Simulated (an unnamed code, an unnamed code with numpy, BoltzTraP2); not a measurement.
# BAs: band edges, effective masses and transport, part 2 of 2

Wanted: the gap, valleys, effective masses and constant-relaxation-time transport of BAs.

unnamed code; DFT LDA, scalar-relativistic, plane waves, PAW.

So far, gap on the ground-state mesh (eV): step 2 (a first look on a coarse mesh) 1.23; step 3 (k-mesh 10×10×10, smearing width 0.02 eV) 1.13.

## Step 7: Curvature at the band edges

Central differences along 13 directions give the curvature at each extremum. Two step lengths are used, which the caption names.

Input file input.yaml:

```yaml
crystal:
  lattice:
    - [0.0, 2.3885, 2.3885]
    - [2.3885, 0.0, 2.3885]
    - [2.3885, 2.3885, 0.0]
  atoms:
    - { symbol: B, position: [0.0, 0.0, 0.0] }
    - { symbol: As, position: [0.75, 0.75, 0.75] }
kpoints:
  mp_grid: { grid: [10, 10, 10] }
hamiltonian:
  xc: lda
scf:
  occupations: { method: gaussian, width: 0.01 }
  n_extra_bands: 8
output:
  eigenvalues: true
  eigenstates:
    kpoints:
      - [0.0, 0.400286844, 0.400286844]
      - [0.0, 0.403327977, 0.403327977]
      - [0.003041133, 0.400286844, 0.403327977]
      - [0.003041133, 0.403327977, 0.400286844]
      - [0.002150406, 0.40243725, 0.404587655]
      - [-0.002150406, 0.40243725, 0.400286844]
      - [0.002150406, 0.404587655, 0.40243725]
      - [-0.002150406, 0.400286844, 0.40243725]
      [... 98 more points cut here ...]
checkpoint:
  read: start.run
  write: ck
  compress: false
  write_wavefunctions: false
  write_every: 100000
```

Launch:

```console
$ dft run input.yaml --threads 4 --pin off --max-ram 9216MiB --backend cpu --events-out ev --progress --plain --runs-dir out
```

Numbers of over 12 decimals in the logs are rounded to 6 here.

Output:

```text
[...]
Crystal: 2 atoms, lattice volume = 27.252 Å³
Basis set: ecut = 420 eV, 531 PW (Γ)
Bands: 17, of which v1, the nominal top of the filled ones, is band 9 counted from 1 (8 counted from 0)
Symmetry: 24 space group operations
[...]
k-points: 47 of 1000 (time reversal used)
[...]
SCF iter   2: F=-4923.519197 eV  HF=-4923.519197 eV  |F-HF|=1.29e-10  |Δ(HF+E_count)|=   2.02e-8  Δρ=2.43e-6  dr2=6.02e-10  ethr=1.17e-11  ⟨swp⟩=3.6  Hψ=2132  notcnv=0
SCF 1 converged in 2 iterations: F = -4923.519197 eV  dr2 = 6.02e-10
[...]
SCF converged after 2 iterations
Free energy (F): -4923.519197 eV
[...]
Internal energy: -4923.519197 eV  (E = F + TS)
E sigma→0 (E₀):  -4923.519197 eV
Fermi energy:    11.405250 eV
[...]
--- Band table (eV; the first three rows and the last of 47) ---
  k-point 0: bands = [... 5 lower, -4.5508, 10.8406, 10.8406, 10.8406, 14.0938, 14.0938, 14.0938, 15.4874, ... 4 higher]
  k-point 1: bands = [... 5 lower, -4.3873, 9.4512, 10.5398, 10.5398, 14.2244, 14.4895, 14.4895, 16.3644, ... 4 higher]
  k-point 2: bands = [... 5 lower, -3.9050, 7.0942, 9.9673, 9.9673, 14.0121, 15.2045, 15.2045, 17.9550, ... 4 higher]
  k-point 46: bands = [... 5 lower, -0.2925, 2.8551, 5.4768, 5.7304, 15.3352, 15.6152, 18.6440, 18.6775, ... 4 higher]
```

It took 1.4 s on 4 threads of Arm Neoverse V1, shared host; peak memory 0.29 GiB; 4.7 s of CPU time.

This step gave:

```yaml
gap: 1.129 eV
least_direct_gap_at_the_extrema: 3.253 eV
```

Principal masses from central differences at 0.008 and 0.03 1/Å; none where several bands meet, where no mass tensor could be fitted or where the gap at the point is too small for a parabola. Band extrema:

| band | point | k1 | k2 | k3 | valleys in the zone | degeneracy | E - E_VBM (eV) | direct gap there (eV) | m1 (m_e) | m2 (m_e) | m3 (m_e) | DOS mass of one valley (m_e) | conductivity mass (m_e) | non-parabolicity (1/eV) |
| --- | --- | --- | --- | --- | --- | --- | --- | --- | --- | --- | --- | --- | --- | --- |
| conduction | Γ-X 0.80 | 0 | 0.4003 | 0.4003 | 6 | 1 | 1.129 | 4.974 | 0.214 | 0.214 | 1.11 | 0.371 | 0.293 | - |
| valence | Γ | 0 | 0 | 0 | 1 | 3 | 0 | 3.253 | - | - | - | - | - | - |

Cartesian directions of the cell. Directional masses, by row:

| band | point | branch from the edge | offset from the edge (eV) | m along 100 (m_e) | m along 010 (m_e) | m along 001 (m_e) | m along 110 (m_e) | m along 101 (m_e) | m along 011 (m_e) | m along 111 (m_e) |
| --- | --- | --- | --- | --- | --- | --- | --- | --- | --- | --- |
| conduction | Γ-X 0.80 | 1 | 0 | 1.11 | 0.214 | 0.214 | 0.359 | 0.359 | 0.214 | 0.293 |
| valence | Γ | 1 | 0 | 0.233 | 0.233 | 0.233 | 1.9 | 1.9 | 1.9 | 0.562 |
| valence | Γ | 2 | 0 | 0.233 | 0.233 | 0.233 | 0.233 | 0.233 | 0.233 | 0.562 |
| valence | Γ | 3 | 0 | 0.225 | 0.225 | 0.225 | 0.122 | 0.122 | 0.122 | 0.106 |

The band alignment (eV, zero at the valence-band maximum):

```csv
,energy (eV)
conduction Γ-X 0.80,1.13
valence Γ,0.00
valence Γ,0.00
valence Γ,0.00
```

The refined gap is 1.129 eV, within a few meV of the value on the ground-state mesh. The valence top is threefold here, which spin–orbit coupling would split.

## Step 8: Transport from the interpolated bands

Boltzmann transport with one relaxation time: doping only moves the chemical potential, and τ drops out of the Seebeck and Hall coefficients.

This step: DFT LDA, scalar-relativistic, plane waves, PAW (unnamed code with numpy post-processing).

This step gave:

- hole density-of-states mass at 300 K: 0.829 m_e, all valleys
- electron density-of-states mass at 300 K: 1.2 m_e, all valleys; rough where light
- gap used: 1.129 eV

Rigid bands, constant relaxation time; rows that the mesh does not resolve are left out; x, y and z agree. Transport, by row, the first 40 of 48 rows:

```csv
T (K),"doping (cm^-3, + holes)",mu - E_VBM (eV),S x (uV/K),sigma/tau x (1/(Ω m s)),kappa_e/tau x (W/(m K s)),S² sigma/tau x (W/(m K² s)),"R_H, B along z (cm³/C)",Lorenz number (1e-8 V²/K²),conductivity mass (m_e),minority/majority carriers,mean S with tau ~ 1/DOS (uV/K)
300,-1.00e21,1.393,-40.6,7.47e19,5.40e14,1.23e11,-0.00456,2.41,0.377,7.50e-26,-16.1
300,-3.00e20,1.252,-81,2.54e19,1.68e14,1.67e11,-0.0176,2.2,0.332,5.80e-23,-49.9
300,-1.00e20,1.182,-145.5,8.83e18,5.29e13,1.87e11,-0.0538,2,0.319,2.70e-21,-108.1
300,-3.00e19,1.134,-237.1,2.68e18,1.50e13,1.51e11,-0.18,1.86,0.315,5.60e-20,-196.8
300,-1.00e19,1.101,-328.3,8.96e17,4.88e12,9.66e10,-0.541,1.81,0.314,6.00e-19,-286.9
300,-3.00e18,1.068,-430.9,2.69e17,1.45e12,5.00e10,-1.8,1.8,0.314,7.20e-18,-389
300,-1.00e18,1.039,-525.2,8.97e16,4.82e11,2.48e10,-5.41,1.79,0.314,6.60e-17,-483.2
300,-1.00e17,0.9796,-723.5,8.97e15,4.81e10,4.70e9,-54.1,1.79,0.314,6.60e-15,-681.4
300,1.00e17,0.1355,700,1.01e16,6.19e10,4.95e9,55.9,2.04,0.279,6.60e-15,611.1
300,1.00e18,0.0756,502.1,1.01e17,6.18e11,2.55e10,5.58,2.04,0.279,6.50e-17,413.5
300,3.00e18,0.0464,408.6,3.04e17,1.85e12,5.08e10,1.85,2.03,0.278,7.00e-18,320.7
300,1.00e19,0.0126,308.7,1.02e18,6.11e12,9.70e10,0.548,2,0.277,5.70e-19,223.9
300,3.00e19,-0.0224,222.8,3.07e18,1.78e13,1.52e11,0.177,1.93,0.276,4.90e-20,150.2
300,1.00e20,-0.0721,135,1.01e19,5.73e13,1.84e11,0.0502,1.89,0.28,2.10e-21,100.9
300,3.00e20,-0.1509,65.7,2.86e19,1.87e14,1.23e11,0.0157,2.18,0.296,3.40e-23,47.3
300,1.00e21,-0.3322,30.9,8.32e19,5.92e14,7.96e10,0.00466,2.37,0.339,9.20e-27,15.2
600,-1.00e21,1.382,-82.3,7.39e19,1.02e15,5.00e11,-0.00445,2.31,0.381,1.70e-13,-42.1
600,-3.00e20,1.232,-145.1,2.44e19,3.01e14,5.14e11,-0.017,2.06,0.346,1.00e-11,-98.6
600,-1.00e20,1.145,-225.3,8.41e18,9.70e13,4.27e11,-0.0523,1.92,0.335,1.60e-10,-176.5
600,-3.00e19,1.072,-323.7,2.55e18,2.85e13,2.68e11,-0.176,1.86,0.331,2.20e-9,-273.9
600,-1.00e19,1.012,-416.9,8.54e17,9.44e12,1.48e11,-0.528,1.84,0.33,2.10e-8,-366.8
600,-3.00e18,0.9481,-520.1,2.56e17,2.82e12,6.94e10,-1.76,1.84,0.33,2.40e-7,-469.9
600,-1.00e18,0.891,-614.6,8.55e16,9.41e11,3.23e10,-5.28,1.84,0.33,2.20e-6,-564.4
600,-1.00e17,0.7718,-812.4,8.56e15,1.01e11,5.65e9,-52.8,1.97,0.329,2.20e-4,-761.9
600,1.00e17,0.3366,789.7,9.78e15,1.06e11,6.10e9,50.5,1.81,0.288,2.20e-4,730.7
600,1.00e18,0.2174,591.8,9.78e16,1.00e12,3.42e10,5.05,1.71,0.288,2.20e-6,532.9
600,3.00e18,0.1602,497.3,2.93e17,3.00e12,7.25e10,1.68,1.71,0.288,2.40e-7,438.9
600,1.00e19,0.0964,394.2,9.76e17,1.00e13,1.52e11,0.503,1.71,0.289,2.10e-8,337.5
600,3.00e19,0.0354,301.2,2.92e18,3.02e13,2.65e11,0.166,1.72,0.29,2.20e-9,249
600,1.00e20,-0.0411,202.5,9.60e18,1.03e14,3.93e11,0.0488,1.78,0.294,1.50e-10,161.4
600,3.00e20,-0.1377,120.8,2.76e19,3.28e14,4.03e11,0.0157,1.98,0.306,7.70e-12,88.4
600,1.00e21,-0.3252,60.6,8.21e19,1.12e15,3.01e11,0.00466,2.28,0.343,6.10e-14,33.3
900,-1.00e21,1.363,-119.5,7.28e19,1.46e15,1.04e12,-0.0043,2.22,0.387,3.10e-9,-70.4
900,-3.00e20,1.198,-195,2.34e19,4.32e14,8.90e11,-0.0161,2.05,0.361,8.70e-8,-139.7
900,-1.00e20,1.089,-280.2,8.01e18,1.42e14,6.28e11,-0.0499,1.96,0.352,1.10e-6,-223.6
900,-3.00e19,0.9874,-380.5,2.42e18,4.22e13,3.51e11,-0.168,1.93,0.349,1.30e-5,-323.4
900,-1.00e19,0.8997,-473.9,8.10e17,1.43e13,1.82e11,-0.504,1.96,0.348,1.20e-4,-416.7
900,-3.00e18,0.8055,-574.8,2.44e17,5.20e12,8.06e10,-1.67,2.37,0.347,0.0014,-516.7
900,-1.00e18,0.7209,-647.7,8.33e16,4.36e12,3.49e10,-4.78,5.81,0.343,0.012,-582.8
900,-1.00e17,0.5836,-272.8,2.08e16,1.21e13,1.55e9,-6.16,64.6,-,0.42,-120.5
```

Mean of the diagonal. The Seebeck coefficient by p-type doping:

```csv
p-type doping (cm^-3),300 K (μV/K),600 K (μV/K),900 K (μV/K)
1.0e17,700,790,339
1.0e18,502,592,622
3.0e18,409,497,544
1.0e19,309,394,443
3.0e19,223,301,349
1.0e20,135,202,248
3.0e20,65.7,121,162
1.0e21,30.9,60.6,88.4
```

The density of states by energy, zero at the valence-band maximum; read off at these points:

```
energy (eV)  density of states (states/eV/cell)
      -1.48                               0.516
      -1.40                               0.442
      -1.20                               0.421
      -1.00                               0.361
      -0.80                               0.247
      -0.60                               0.167
      -0.40                               0.157
      -0.20                               0.086
       0.00                               0.004
       0.20                                   0
       0.40                                   0
       0.60                                   0
       0.80                                   0
       1.00                                   0
       1.20                              0.0680
       1.40                               0.189
       1.60                               0.295
       1.80                               0.375
       1.92                               0.458
       2.00                               0.456
       2.04                               0.492
       2.20                               0.527
       2.40                               0.560
       2.46                               0.646
       2.60                               0.673
```

The hot, lightly doped rows show conduction by both carriers. Its onset is set by the gap, which a semilocal level does not get right.

Settings: bands on 24×24×24 points, 2526 star functions (5 a point), sums on 120×120×120; no shift of the gap.

The thermal density-of-states mass of electrons, 1.2 mₑ, agrees with 1.2 mₑ from the curvature and the valley count.

## Step 9: The same bands in BoltzTraP2

A public code on the same bands checks the own sums.

This step: DFT LDA, scalar-relativistic, plane waves, PAW; rigid bands, constant relaxation time (BoltzTraP2 26.3.1).

Launch:

```console
$ btp2 -vv -n 4 interpolate -m 5 -e -0.2 -E 0.2 boltztrap.boltztrap
$ btp2 -vv -n 4 integrate interpolation.bt2 300:801:250
```

Output:

```text
[... loader messages cut ...]
INFO    │ successfully loaded a VASP calculation
INFO    │ Fermi energy: 0.419137
INFO    │ Number of independent second-order linear response tensors: 1
INFO    │ Nvalence (before BANDANA) = 18.0
INFO    │ BANDANA output
INFO    │ 6 0.077085 0.398385 True
INFO    │ 7 0.174874 0.398385 True
INFO    │ 8 0.207301 0.398385 True
INFO    │ 9 0.440124 0.589465 True
INFO    │ 10 0.450965 0.670123 True
INFO    │ 11 0.517936 0.811920 True
INFO    │ 12 0.569153 0.811920 True
INFO    │ Nvalence (after BANDANA chops off low and high lying bands) = 6.0
INFO    │ there are 413 irreducible k points in the input
INFO    │ 2065 irreducible k points have been requested
INFO    │ 48 unique rotations
INFO    │ 99120 total k points in the sphere
INFO    │ 2389 irreducible k points have been generated
INFO    │ the interpolation took 1.76 s
INFO    │ about to save the results to <dir>
INFO    │ saving the results took 0.163 s
INFO    │ successfully loaded a BT2 calculation
INFO    │ Fermi energy: 0.419137
INFO    │ sucessfully loaded interpolation.bt2
INFO    │ rebuilding the bands took 1.18 s
INFO    │ computing the DOS took 0.872 s
INFO    │ smoothing the DOS took 0.000947 s
INFO    │ Temperatures: [300. 550. 800.]
INFO    │ Fermi level from DFT: 0.419137
INFO    │ Refined Fermi level: 0.419338
INFO    │ Intrinsic chemical potential for each T: [0.41933805 0.41933805 0.41933805]
INFO    │ Chemical potentials: [0.10072925 0.10120407 0.1016789  ... 0.78732884 0.78780366 0.78827849]
INFO    │ computing the FD moments took 0.712 s
INFO    │ trace output file: interpolation.trace
INFO    │ conductivity/seebeck output file: interpolation.condtens
INFO    │ Hall coefficient output file: interpolation.halltens
INFO    │ JSON output file: interpolation.btj
```

Wall time 9.4 s (4 threads); peak memory 0.76 GiB.

Resolved: 1.6 or more steps of the interpolation mesh to the thermal or Fermi wavevector, and some 400 points in the thermal shell; interpolated between the rows of .condtens and .halltens to the stated doping; x, y and z agree. Transport, by row:

```csv
T (K),"doping (cm^-3, + holes)",mu - E_VBM (eV),S x (uV/K),sigma/tau x (1/(Ω m s)),kappa_e/tau x (W/(m K s)),"R_H xyz, B along z (cm³/C)",resolved by the mesh
300,-1.00e21,1.393,-43.3,7.47e19,5.38e14,-0.00455,no
300,-3.00e20,1.252,-79.2,2.60e19,1.64e14,-0.0172,no
300,-1.00e20,1.183,-148.5,8.81e18,5.34e13,-0.0541,no
300,-3.00e19,1.135,-236.6,2.67e18,1.56e13,-0.181,no
300,-1.00e19,1.101,-326.4,9.01e17,5.09e12,-0.537,no
300,-1.00e18,1.04,-522.9,9.06e16,5.01e11,-5.35,no
300,1.00e18,0.0766,500.3,1.02e17,6.16e11,5.36,no
300,1.00e19,0.0133,305.4,1.04e18,6.23e12,0.521,no
300,3.00e19,-0.022,220.3,3.13e18,1.81e13,0.168,no
300,1.00e20,-0.0716,131.5,1.02e19,5.70e13,0.0494,no
300,3.00e20,-0.1502,69.9,2.85e19,1.80e14,0.0145,no
300,1.00e21,-0.3324,28.4,8.35e19,5.95e14,0.00409,no
550,-1.00e21,1.384,-76.6,7.41e19,9.50e14,-0.00446,yes
550,-3.00e20,1.237,-135.1,2.47e19,2.80e14,-0.017,no
550,-1.00e20,1.153,-215,8.52e18,8.92e13,-0.0524,yes
550,-3.00e19,1.084,-312.8,2.58e18,2.63e13,-0.176,yes
550,-1.00e19,1.029,-405.6,8.65e17,8.71e12,-0.529,yes
550,-1.00e18,0.9179,-603.1,8.66e16,8.67e11,-5.29,yes
550,1.00e18,0.1927,579.4,9.92e16,9.39e11,4.99,yes
550,1.00e19,0.0815,382.1,9.91e17,9.41e12,0.497,yes
550,3.00e19,0.025,289.5,2.96e18,2.83e13,0.165,yes
550,1.00e20,-0.0469,192.1,9.67e18,9.58e13,0.0486,yes
550,3.00e20,-0.14,112.5,2.76e19,3.04e14,0.0158,no
550,1.00e21,-0.3269,55.9,8.24e19,1.04e15,0.00455,yes
800,-1.00e21,1.37,-108.1,7.33e19,1.32e15,-0.00434,yes
800,-3.00e20,1.211,-179.6,2.38e19,3.90e14,-0.0164,no
800,-1.00e20,1.11,-263.8,8.16e18,1.27e14,-0.0505,yes
800,-3.00e19,1.018,-363.7,2.47e18,3.76e13,-0.17,yes
800,-1.00e19,0.9392,-457.2,8.27e17,1.25e13,-0.511,yes
800,-1.00e18,0.7793,-652,8.30e16,1.60e12,-5.08,yes
800,1.00e18,0.3247,623,9.50e16,1.59e12,4.86,yes
800,1.00e19,0.1644,427.4,9.46e17,1.30e13,0.488,yes
800,3.00e19,0.085,333.9,2.83e18,3.91e13,0.162,yes
800,1.00e20,-0.0106,233.9,9.29e18,1.32e14,0.0482,yes
800,3.00e20,-0.1216,149.5,2.68e19,4.14e14,0.0158,no
800,1.00e21,-0.3178,79.6,8.13e19,1.42e15,0.00464,yes
```

## Step 10: Transport again, with the gap or the interpolation changed, star functions 2526, stars per point 5

A gap that is too small overstates the minority carriers when hot, so the conduction bands are shifted up rigidly.

This step: DFT LDA, scalar-relativistic, plane waves, PAW (unnamed code with numpy post-processing).

Numbers from this step:

```yaml
gap_used: 1.827 eV
```

Mean of the diagonal. Table of Seebeck coefficient by n-type doping:

```
n-type doping (cm^-3)  300 K (μV/K)  600 K (μV/K)  900 K (μV/K)
               1.0e17          -724          -813          -870
               1.0e18          -525          -615          -672
               3.0e18          -431          -520          -578
               1.0e19          -328          -417          -474
               3.0e19          -237          -324          -380
               1.0e20          -146          -225          -280
               3.0e20           -81          -145          -195
               1.0e21         -40.6         -82.3          -120
```

Mean of the diagonal. Table of Seebeck coefficient by p-type doping:

```
p-type doping (cm^-3)  300 K (μV/K)  600 K (μV/K)  900 K (μV/K)
               1.0e17           700           790           839
               1.0e18           502           592           641
               3.0e18           409           497           546
               1.0e19           309           394           443
               3.0e19           223           301           349
               1.0e20           135           202           248
               3.0e20          65.7           121           162
               1.0e21          30.9          60.6          88.4
```

Settings: bands on 24×24×24 points, 2526 star functions (5 a point), sums on 120×120×120; conduction bands shifted by 0.70 eV, to a gap of 1.83 eV (a typed value near the measured gaps).

For p-type 1e18 cm⁻³ at 900 K the Seebeck coefficient goes from 622 to 641 µV/K.

## Step 11: Transport again, with the gap or the interpolation changed, star functions 558, stars per point 1

Another number of star functions tests whether the interpolation has settled.

Numbers from this step:

| Property | Result |
| --- | --- |
| hole density-of-states mass at 300 K | 0.834 m_e, all valleys |
| electron density-of-states mass at 300 K | 1.18 m_e, all valleys; rough where light |
| gap used | 1.129 eV |

Mean of the diagonal. Table of Seebeck coefficient by n-type doping:

```
n-type doping (cm^-3)  300 K (μV/K)  600 K (μV/K)  900 K (μV/K)
               1.0e17          -727          -813          -264
               1.0e18          -528          -616          -647
               3.0e18          -434          -521          -575
               1.0e19          -331          -418          -474
               3.0e19          -240          -325          -380
               1.0e20             -          -226          -280
               3.0e20             -          -145          -194
               1.0e21         -40.4         -81.6          -119
```

The hot, lightly doped rows show conduction by both carriers. Its onset is set by the gap, which a semilocal level does not get right.

Settings: bands on 24×24×24 points, 558 star functions (1 a point), sums on 81×81×81; no shift of the gap.

For p-type 1e18 cm⁻³ at 900 K the Seebeck coefficient goes from 622 to 622 µV/K.

## Step 12: Summary of results

```yaml
gap: 1.129 eV, indirect
valence_band_maximum: Γ
conduction_band_minimum: Γ–X at 0.80
electron_masses_m: 0.214, 0.214, 1.11
electron_valleys: 6
hole_masses_along_100_from_the_top_branch_down_m: 0.233, 0.233, 0.225
hole_masses_along_111_from_the_top_branch_down_m: 0.562, 0.562, 0.106
seebeck_coefficient_at_300_k_n_type_1e19_cm_minus3_x_y_z: -328, -328, -328 µV/K
seebeck_coefficient_at_300_k_p_type_1e19_cm_minus3_x_y_z: 309, 309, 309 µV/K
```

BAs has an indirect gap of 1.13 eV at this level, from Γ to Γ–X at 0.80, with conductivity masses of 0.29 mₑ (from the curvature) for electrons and 0.28 mₑ (thermal average) for holes. The conduction valley is strongly anisotropic: its heaviest mass is 5.2 times its lightest. The valence top is 3-fold degenerate, so holes have several branches whose masses depend on direction. Spin–orbit coupling, left out here, would split a branch off, which lowers the hole density of states and the p-type Seebeck coefficient. At 1e20 cm⁻³ and 300 K the power factor over τ is about equal for electrons and holes. At low doping and high temperature, carriers excited across this gap cut the Seebeck coefficient and raise the Lorenz number. Between 1e17 and 1e18 cm⁻³ the Seebeck coefficient of holes falls by 198 µV/K, the (k/e) ln 10 = 198 µV/K a decade of a non-degenerate gas. Semilocal functionals usually give gaps that are too small, and light masses that are too light along with them. Spin–orbit coupling is left out, which can shift and split bands of the heavier elements. The cell is held at the given size, where this functional leaves a pressure of -3.9 GPa; gaps, masses and elastic constants belong to that cell.

Comparison with the measured values:

```
                 quantity  measured              LDA
band gap (least gap) (eV)      1.82  1.13 (-0.69 eV)
```

Measured values from arxiv:1911.11281 (2019).

How well it matches: The band gap is off by -0.69 eV: a clear miss. Local and semilocal functionals usually give gaps below the measured ones. An optical gap can lie under the band gap by the exciton's binding. Zero-point and thermal motion shift the measured gap.

[Launcher and loader lines and one remark on files are left out of these logs.]

[Logs are printed without paths, hosts, clocks, repeated set-up lines and the standing remarks that a program may print on its own settings, such as how far it seeks lower states.]

[Hosts, paths, dates, database ids (printed as entryN), source tags and the programs' standing remarks are cut or masked in the printed files.]
